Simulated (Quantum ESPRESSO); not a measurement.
# CrB2: parallel and opposed starts

A self-consistent run ends on one state, which hangs on the start. Several orders of CrB2 are started in Quantum ESPRESSO and their energies compared.

Main program and level: Quantum ESPRESSO 7.5; PBE; plane waves with GBRV 1.5 PBE potentials, no spin-orbit coupling.

### 1. Starting point

Symmetry: P6/mmm, No. 191, hexagonal system. Conventional cell: a = 2.970 Å, b = 2.970 Å, c = 3.070 Å, α = 90.00°, β = 90.00°, γ = 120.00°. Nearest to Cr lie 12 B at 2.30 Å. Nearest to B lie 3 B at 1.71 Å and 6 Cr at 2.30 Å. Farther neighbours are not listed.

The cell comes from the Crystallography Open Database.

### 2. Start 1: ferro +

The signs are those of the starting moments on the seeded atoms, the atoms that are given a moment.

Contents of pw.in:

```
&CONTROL
  calculation = 'scf'
  prefix = 'pwscf'
  outdir = './tmp'
  pseudo_dir = './pseudo'
  disk_io = 'nowf'
/
&SYSTEM
  ibrav = 0
  celldm(1) = 8
  nat = 3
  ntyp = 2
  ecutwfc = 40
  ecutrho = 280
  nbnd = 18
  occupations = 'smearing'
  smearing = 'fd'
  degauss = 0.00367493
  nspin = 2
  starting_magnetization(1) = 0.1786
  starting_magnetization(2) = 0
/
&ELECTRONS
  conv_thr = 6d-09
  electron_maxstep = 150
  mixing_beta = 0.3
/
ATOMIC_SPECIES
Cr     51.9961 cr_pbe_v1.5.uspp.F.UPF
B      10.8100 b_pbe_v1.4.uspp.F.UPF
CELL_PARAMETERS alat
   0.7015608237673    0.0000000000000    0.0000000000000
  -0.3507804118837    0.6075694956730    0.0000000000000
   0.0000000000000    0.0000000000000    0.7251824003251
ATOMIC_POSITIONS crystal
Cr      0.0000000000    0.0000000000    0.0000000000
B       0.3333333333    0.6666666667    0.5000000000
B       0.6666666667    0.3333333333    0.5000000000
K_POINTS automatic
12 12 12 0 0 0
```

Run with:

```console
> OMP_NUM_THREADS=1 mpirun -n 4 pw.x -nk 4 -in pw.in > pw.out
```

The log of the run:

```text
Program PWSCF v.7.5 starts

     Message from routine setup:
     using ibrav=0 with symmetry is DISCOURAGED, use correct ibrav instead

     K-points division:     npool     =       4
     Subspace diagonalization in iterative solution of the eigenvalue problem:

     G-vector sticks info
     --------------------
     sticks:   dense  smooth     PW     G-vecs:    dense   smooth      PW
     Sum         595     349    121                12505     5399    1033

     Using Slab Decomposition

     bravais-lattice index     =            0
     lattice parameter (alat)  =       8.0000  a.u.
     unit-cell volume          =     158.2627 (a.u.)^3
     number of atoms/cell      =            3
     number of atomic types    =            2
     number of electrons       =        20.00
     number of Kohn-Sham states=           18
     kinetic-energy cutoff     =      40.0000  Ry
     charge density cutoff     =     280.0000  Ry
     scf convergence threshold =      6.0E-09
     mixing beta               =       0.3000
     number of iterations used =            8  plain     mixing
     Exchange-correlation=  SLA  PW   PBX  PBC
                           (   1   4   3   4   0   0   0)

     celldm(1)=   8.000000  celldm(2)=   0.000000  celldm(3)=   0.000000
     celldm(4)=   0.000000  celldm(5)=   0.000000  celldm(6)=   0.000000

     crystal axes: (cart. coord. in units of alat)
               a(1) = (   0.701561   0.000000   0.000000 )
               a(2) = (  -0.350780   0.607569   0.000000 )
               a(3) = (   0.000000   0.000000   0.725182 )

     reciprocal axes: (cart. coord. in units 2 pi/alat)
               b(1) = (  1.425393  0.822951 -0.000000 )
               b(2) = (  0.000000  1.645902  0.000000 )
               b(3) = (  0.000000 -0.000000  1.378963 )

     PseudoPot. # 1 for Cr read from file:
     cr_pbe_v1.5.uspp.F.UPF
     Pseudo is Ultrasoft + core correction, Zval = 14.0
     Generated by new atomic code, or converted to UPF format
     Using radial grid of  857 points,  6 beta functions with:
                l(1) =   0
                l(2) =   0
                l(3) =   1
                l(4) =   1
                l(5) =   2
                l(6) =   2
     Q(r) pseudized with  8 coefficients,  rinner =    0.950   0.950   0.950
                                                       0.950   0.950

     PseudoPot. # 2 for B  read from file:
     b_pbe_v1.4.uspp.F.UPF
     Pseudo is Ultrasoft + core correction, Zval =  3.0
     Generated by new atomic code, or converted to UPF format
     Using radial grid of  781 points,  4 beta functions with:
                l(1) =   0
                l(2) =   0
                l(3) =   1
                l(4) =   1
     Q(r) pseudized with  8 coefficients,  rinner =    1.100   1.100   1.100

     atomic species   valence    mass     pseudopotential
     Cr               14.00    51.99610     Cr( 1.00)
     B                 3.00    10.81000     B ( 1.00)

     Starting magnetic structure
     atomic species   magnetization
     Cr              0.179
     B               0.000

     24 Sym. Ops., with inversion, found

   Cartesian axes

     site n.     atom                  positions (alat units)
         1        Cr     tau(   1) = (   0.0000000   0.0000000   0.0000000  )
         2        B      tau(   2) = (  -0.0000000   0.4050463   0.3625912  )
         3        B      tau(   3) = (   0.3507804   0.2025232   0.3625912  )

     number of k points=   133  Fermi-Dirac smearing, width (Ry)=  0.0037

     Number of k-points >= 100: set verbosity='high' to print them.

     Dense  grid:    12505 G-vectors     FFT dimensions: (  30,  30,  32)

     Smooth grid:     5399 G-vectors     FFT dimensions: (  24,  24,  24)

     Check: negative core charge=   -0.000006
     Generating pointlists ...
     new r_m :   0.2242 (alat units)  1.7940 (a.u.) for type    1
     new r_m :   0.1671 (alat units)  1.3367 (a.u.) for type    2

     Initial potential from superposition of free atoms

     starting charge      18.9994, renormalised to      20.0000

     negative rho (up, down):  1.080E-03 7.474E-04
     Starting wfcs are   18 randomized atomic wfcs

     Self-consistent Calculation

     iteration #  1     ecut=    40.00 Ry     beta= 0.30
     Davidson diagonalization with overlap
     ethr =  1.00E-02,  avg # of iterations =  4.0

     negative rho (up, down):  1.215E-03 1.103E-03

     total energy              =    -187.22862784 Ry
     estimated scf accuracy    <       3.95622013 Ry

     total magnetization       =     0.66 Bohr mag/cell
     absolute magnetization    =     0.74 Bohr mag/cell

     iteration #  2     ecut=    40.00 Ry     beta= 0.30
     Davidson diagonalization with overlap
     ethr =  1.00E-02,  avg # of iterations =  2.3

     negative rho (up, down):  8.707E-04 1.078E-03

     total energy              =    -188.02255638 Ry
     estimated scf accuracy    <       2.04724102 Ry

     total magnetization       =     1.58 Bohr mag/cell
     absolute magnetization    =     1.90 Bohr mag/cell

     iteration #  3     ecut=    40.00 Ry     beta= 0.30
     Davidson diagonalization with overlap
     ethr =  1.00E-02,  avg # of iterations =  1.1

     negative rho (up, down):  6.306E-04 1.267E-03

     total energy              =    -188.34447400 Ry
     estimated scf accuracy    <       0.04743491 Ry

     total magnetization       =     1.54 Bohr mag/cell
     absolute magnetization    =     1.66 Bohr mag/cell

     [... further iterations left out ...]

     iteration # 11     ecut=    40.00 Ry     beta= 0.30
     Davidson diagonalization with overlap
     ethr =  6.66E-08,  avg # of iterations =  2.0

     negative rho (up, down):  2.736E-04 1.454E-03

     total energy              =    -188.35575671 Ry
     estimated scf accuracy    <       0.00000417 Ry

     total magnetization       =     1.34 Bohr mag/cell
     absolute magnetization    =     1.45 Bohr mag/cell

     iteration # 12     ecut=    40.00 Ry     beta= 0.30
     Davidson diagonalization with overlap
     ethr =  2.09E-08,  avg # of iterations =  2.0

     negative rho (up, down):  2.702E-04 1.457E-03

     total energy              =    -188.35576871 Ry
     estimated scf accuracy    <       0.00000012 Ry

     total magnetization       =     1.32 Bohr mag/cell
     absolute magnetization    =     1.42 Bohr mag/cell

     iteration # 13     ecut=    40.00 Ry     beta= 0.30
     Davidson diagonalization with overlap
     ethr =  6.07E-10,  avg # of iterations =  2.1

     negative rho (up, down):  2.714E-04 1.456E-03

     total energy              =    -188.35576963 Ry
     estimated scf accuracy    <       0.00000003 Ry

     total magnetization       =     1.32 Bohr mag/cell
     absolute magnetization    =     1.43 Bohr mag/cell

     iteration # 14     ecut=    40.00 Ry     beta= 0.30
     Davidson diagonalization with overlap
     ethr =  1.37E-10,  avg # of iterations =  2.1

     negative rho (up, down):  2.713E-04 1.456E-03

     Magnetic moment per site  (integrated on atomic sphere of radius R)
     atom   1 (R=0.224)  charge= 11.8110  magn=  1.2557
     atom   2 (R=0.167)  charge=  1.3352  magn= -0.0153
     atom   3 (R=0.167)  charge=  1.3352  magn= -0.0153

     End of self-consistent calculation

     Number of k-points >= 100: set verbosity='high' to print the bands.

     the Fermi energy is    16.4700 ev

!    total energy              =    -188.35576978 Ry
     estimated scf accuracy    <          2.0E-09 Ry
     smearing contrib. (-TS)   =      -0.00128618 Ry
     internal energy E=F+TS    =    -188.35448361 Ry

     The total energy is F=E-TS. E is the sum of the following terms:
     one-electron contribution =     -69.31185053 Ry
     hartree contribution      =      45.93436404 Ry
     xc contribution           =     -28.61101314 Ry
     ewald contribution        =    -136.36598398 Ry

     total magnetization       =     1.32 Bohr mag/cell
     absolute magnetization    =     1.43 Bohr mag/cell

     convergence has been achieved in  14 iterations

=------------------------------------------------------------------------------=
   JOB DONE.
=------------------------------------------------------------------------------=
```

Elapsed: 19 s, on 4 MPI ranks of Intel Xeon Platinum 8259CL at 2.50GHz (Skylake/Cascade Lake), shared host; peak memory 0.32 GiB.

Spin moment in the atom's sphere by atom:

```
atom  spin moment in the atom's sphere (μB)
 Cr1                                   1.26
  B2                                  -0.02
  B3                                  -0.02
```

Numbers from this step:

```
smearing term TS       : 0.01750 eV
magnetization          : 1.319 μB
absolute magnetization : 1.427 μB
final state            : ferromagnetic
```

Spin density in the ab plane at fractional z = 0.500, with atoms of B within 0.2 Å of it.

Values in units of 1e-3 e/Å³, 15 rows by 15 columns:
```
 4.4  2.0 -0.6 -2.9 -5.0 -6.2 -6.9 -6.6 -6.9 -6.2 -5.0 -2.9 -0.6  2.0  4.4
 1.3 -0.6 -2.7 -4.7 -6.1 -6.6 -7.0 -7.0 -6.6 -6.1 -4.7 -2.7 -0.6  1.3  2.0
-1.5 -2.9 -4.7 -6.2 -6.7 -6.2 -5.6 -6.2 -6.7 -6.2 -4.7 -2.9 -1.5 -0.6 -0.6
-4.2 -5.0 -6.1 -6.7 -6.3 -6.0 -6.0 -6.3 -6.7 -6.1 -5.0 -4.2 -2.9 -2.7 -2.9
-5.5 -6.2 -6.6 -6.2 -6.0 -8.0 -6.0 -6.2 -6.6 -6.2 -5.5 -5.0 -4.7 -4.7 -5.0
-6.2 -6.9 -7.0 -5.6 -6.0 -6.0 -5.6 -7.0 -6.9 -6.2 -6.2 -6.1 -6.2 -6.1 -6.2
-6.5 -6.6 -7.0 -6.2 -6.3 -6.2 -7.0 -6.6 -6.5 -6.9 -6.6 -6.7 -6.7 -6.6 -6.9
-6.5 -6.9 -6.6 -6.7 -6.7 -6.6 -6.9 -6.5 -6.6 -7.0 -6.2 -6.3 -6.2 -7.0 -6.6
-6.2 -6.2 -6.1 -6.2 -6.1 -6.2 -6.2 -6.9 -7.0 -5.6 -6.0 -6.0 -5.6 -7.0 -6.9
-5.5 -5.0 -4.7 -4.7 -5.0 -5.5 -6.2 -6.6 -6.2 -6.0 -8.0 -6.0 -6.2 -6.6 -6.2
-4.2 -2.9 -2.7 -2.9 -4.2 -5.0 -6.1 -6.7 -6.3 -6.0 -6.0 -6.3 -6.7 -6.1 -5.0
-1.5 -0.6 -0.6 -1.5 -2.9 -4.7 -6.2 -6.7 -6.2 -5.6 -6.2 -6.7 -6.2 -4.7 -2.9
 1.3  2.0  1.3 -0.6 -2.7 -4.7 -6.1 -6.6 -7.0 -7.0 -6.6 -6.1 -4.7 -2.7 -0.6
 4.4  4.4  2.0 -0.6 -2.9 -5.0 -6.2 -6.9 -6.6 -6.9 -6.2 -5.0 -2.9 -0.6  2.0
 6.1  4.4  1.3 -1.5 -4.2 -5.5 -6.2 -6.5 -6.5 -6.2 -5.5 -4.2 -1.5  1.3  4.4
```
Columns run along a (3.0 Å), rows up along b (3.0 Å). Atoms in or near the plane, at fractional coordinates: B at (0.33, 0.67), B at (0.67, 0.33).

Valence density in the ab plane at fractional z = 0.500, with atoms of B within 0.2 Å of it. It is the smooth field of the valence electrons, not physical close to the nuclei.

Values in e/Å³, 15 rows by 15 columns:
```
0.21 0.23 0.29 0.38 0.51 0.67 0.80 0.86 0.80 0.67 0.51 0.38 0.29 0.23 0.21
0.25 0.29 0.36 0.48 0.63 0.77 0.84 0.84 0.77 0.63 0.48 0.36 0.29 0.25 0.23
0.32 0.38 0.48 0.61 0.71 0.74 0.74 0.74 0.71 0.61 0.48 0.38 0.32 0.29 0.29
0.43 0.51 0.63 0.71 0.68 0.64 0.64 0.68 0.71 0.63 0.51 0.43 0.38 0.36 0.38
0.57 0.67 0.77 0.74 0.64 0.64 0.64 0.74 0.77 0.67 0.57 0.51 0.48 0.48 0.51
0.72 0.80 0.84 0.74 0.64 0.64 0.74 0.84 0.80 0.72 0.67 0.63 0.61 0.63 0.67
0.83 0.86 0.84 0.74 0.68 0.74 0.84 0.86 0.83 0.80 0.77 0.71 0.71 0.77 0.80
0.83 0.80 0.77 0.71 0.71 0.77 0.80 0.83 0.86 0.84 0.74 0.68 0.74 0.84 0.86
0.72 0.67 0.63 0.61 0.63 0.67 0.72 0.80 0.84 0.74 0.64 0.64 0.74 0.84 0.80
0.57 0.51 0.48 0.48 0.51 0.57 0.67 0.77 0.74 0.64 0.64 0.64 0.74 0.77 0.67
0.43 0.38 0.36 0.38 0.43 0.51 0.63 0.71 0.68 0.64 0.64 0.68 0.71 0.63 0.51
0.32 0.29 0.29 0.32 0.38 0.48 0.61 0.71 0.74 0.74 0.74 0.71 0.61 0.48 0.38
0.25 0.23 0.25 0.29 0.36 0.48 0.63 0.77 0.84 0.84 0.77 0.63 0.48 0.36 0.29
0.21 0.21 0.23 0.29 0.38 0.51 0.67 0.80 0.86 0.80 0.67 0.51 0.38 0.29 0.23
0.20 0.21 0.25 0.32 0.43 0.57 0.72 0.83 0.83 0.72 0.57 0.43 0.32 0.25 0.21
```
Columns run along a (3.0 Å), rows up along b (3.0 Å). Atoms in or near the plane, at fractional coordinates: B at (0.33, 0.67), B at (0.67, 0.33).

[end of part 1 of 2]

[Logs and program files are shortened in this print: banners, set-up blocks, solver, clock and traceback lines can be left out without a mark of their own.]

[Logs are printed without paths, hosts, clocks, repeated set-up lines and the standing remarks that a program may print on its own settings, such as how far it seeks lower states.]

[Hosts, paths, dates, database ids (printed as entryN), source tags and the programs' standing remarks are cut or masked in the printed files.]

[Where a cell is said to come from a database of computed structures, the database is the Materials Project.]
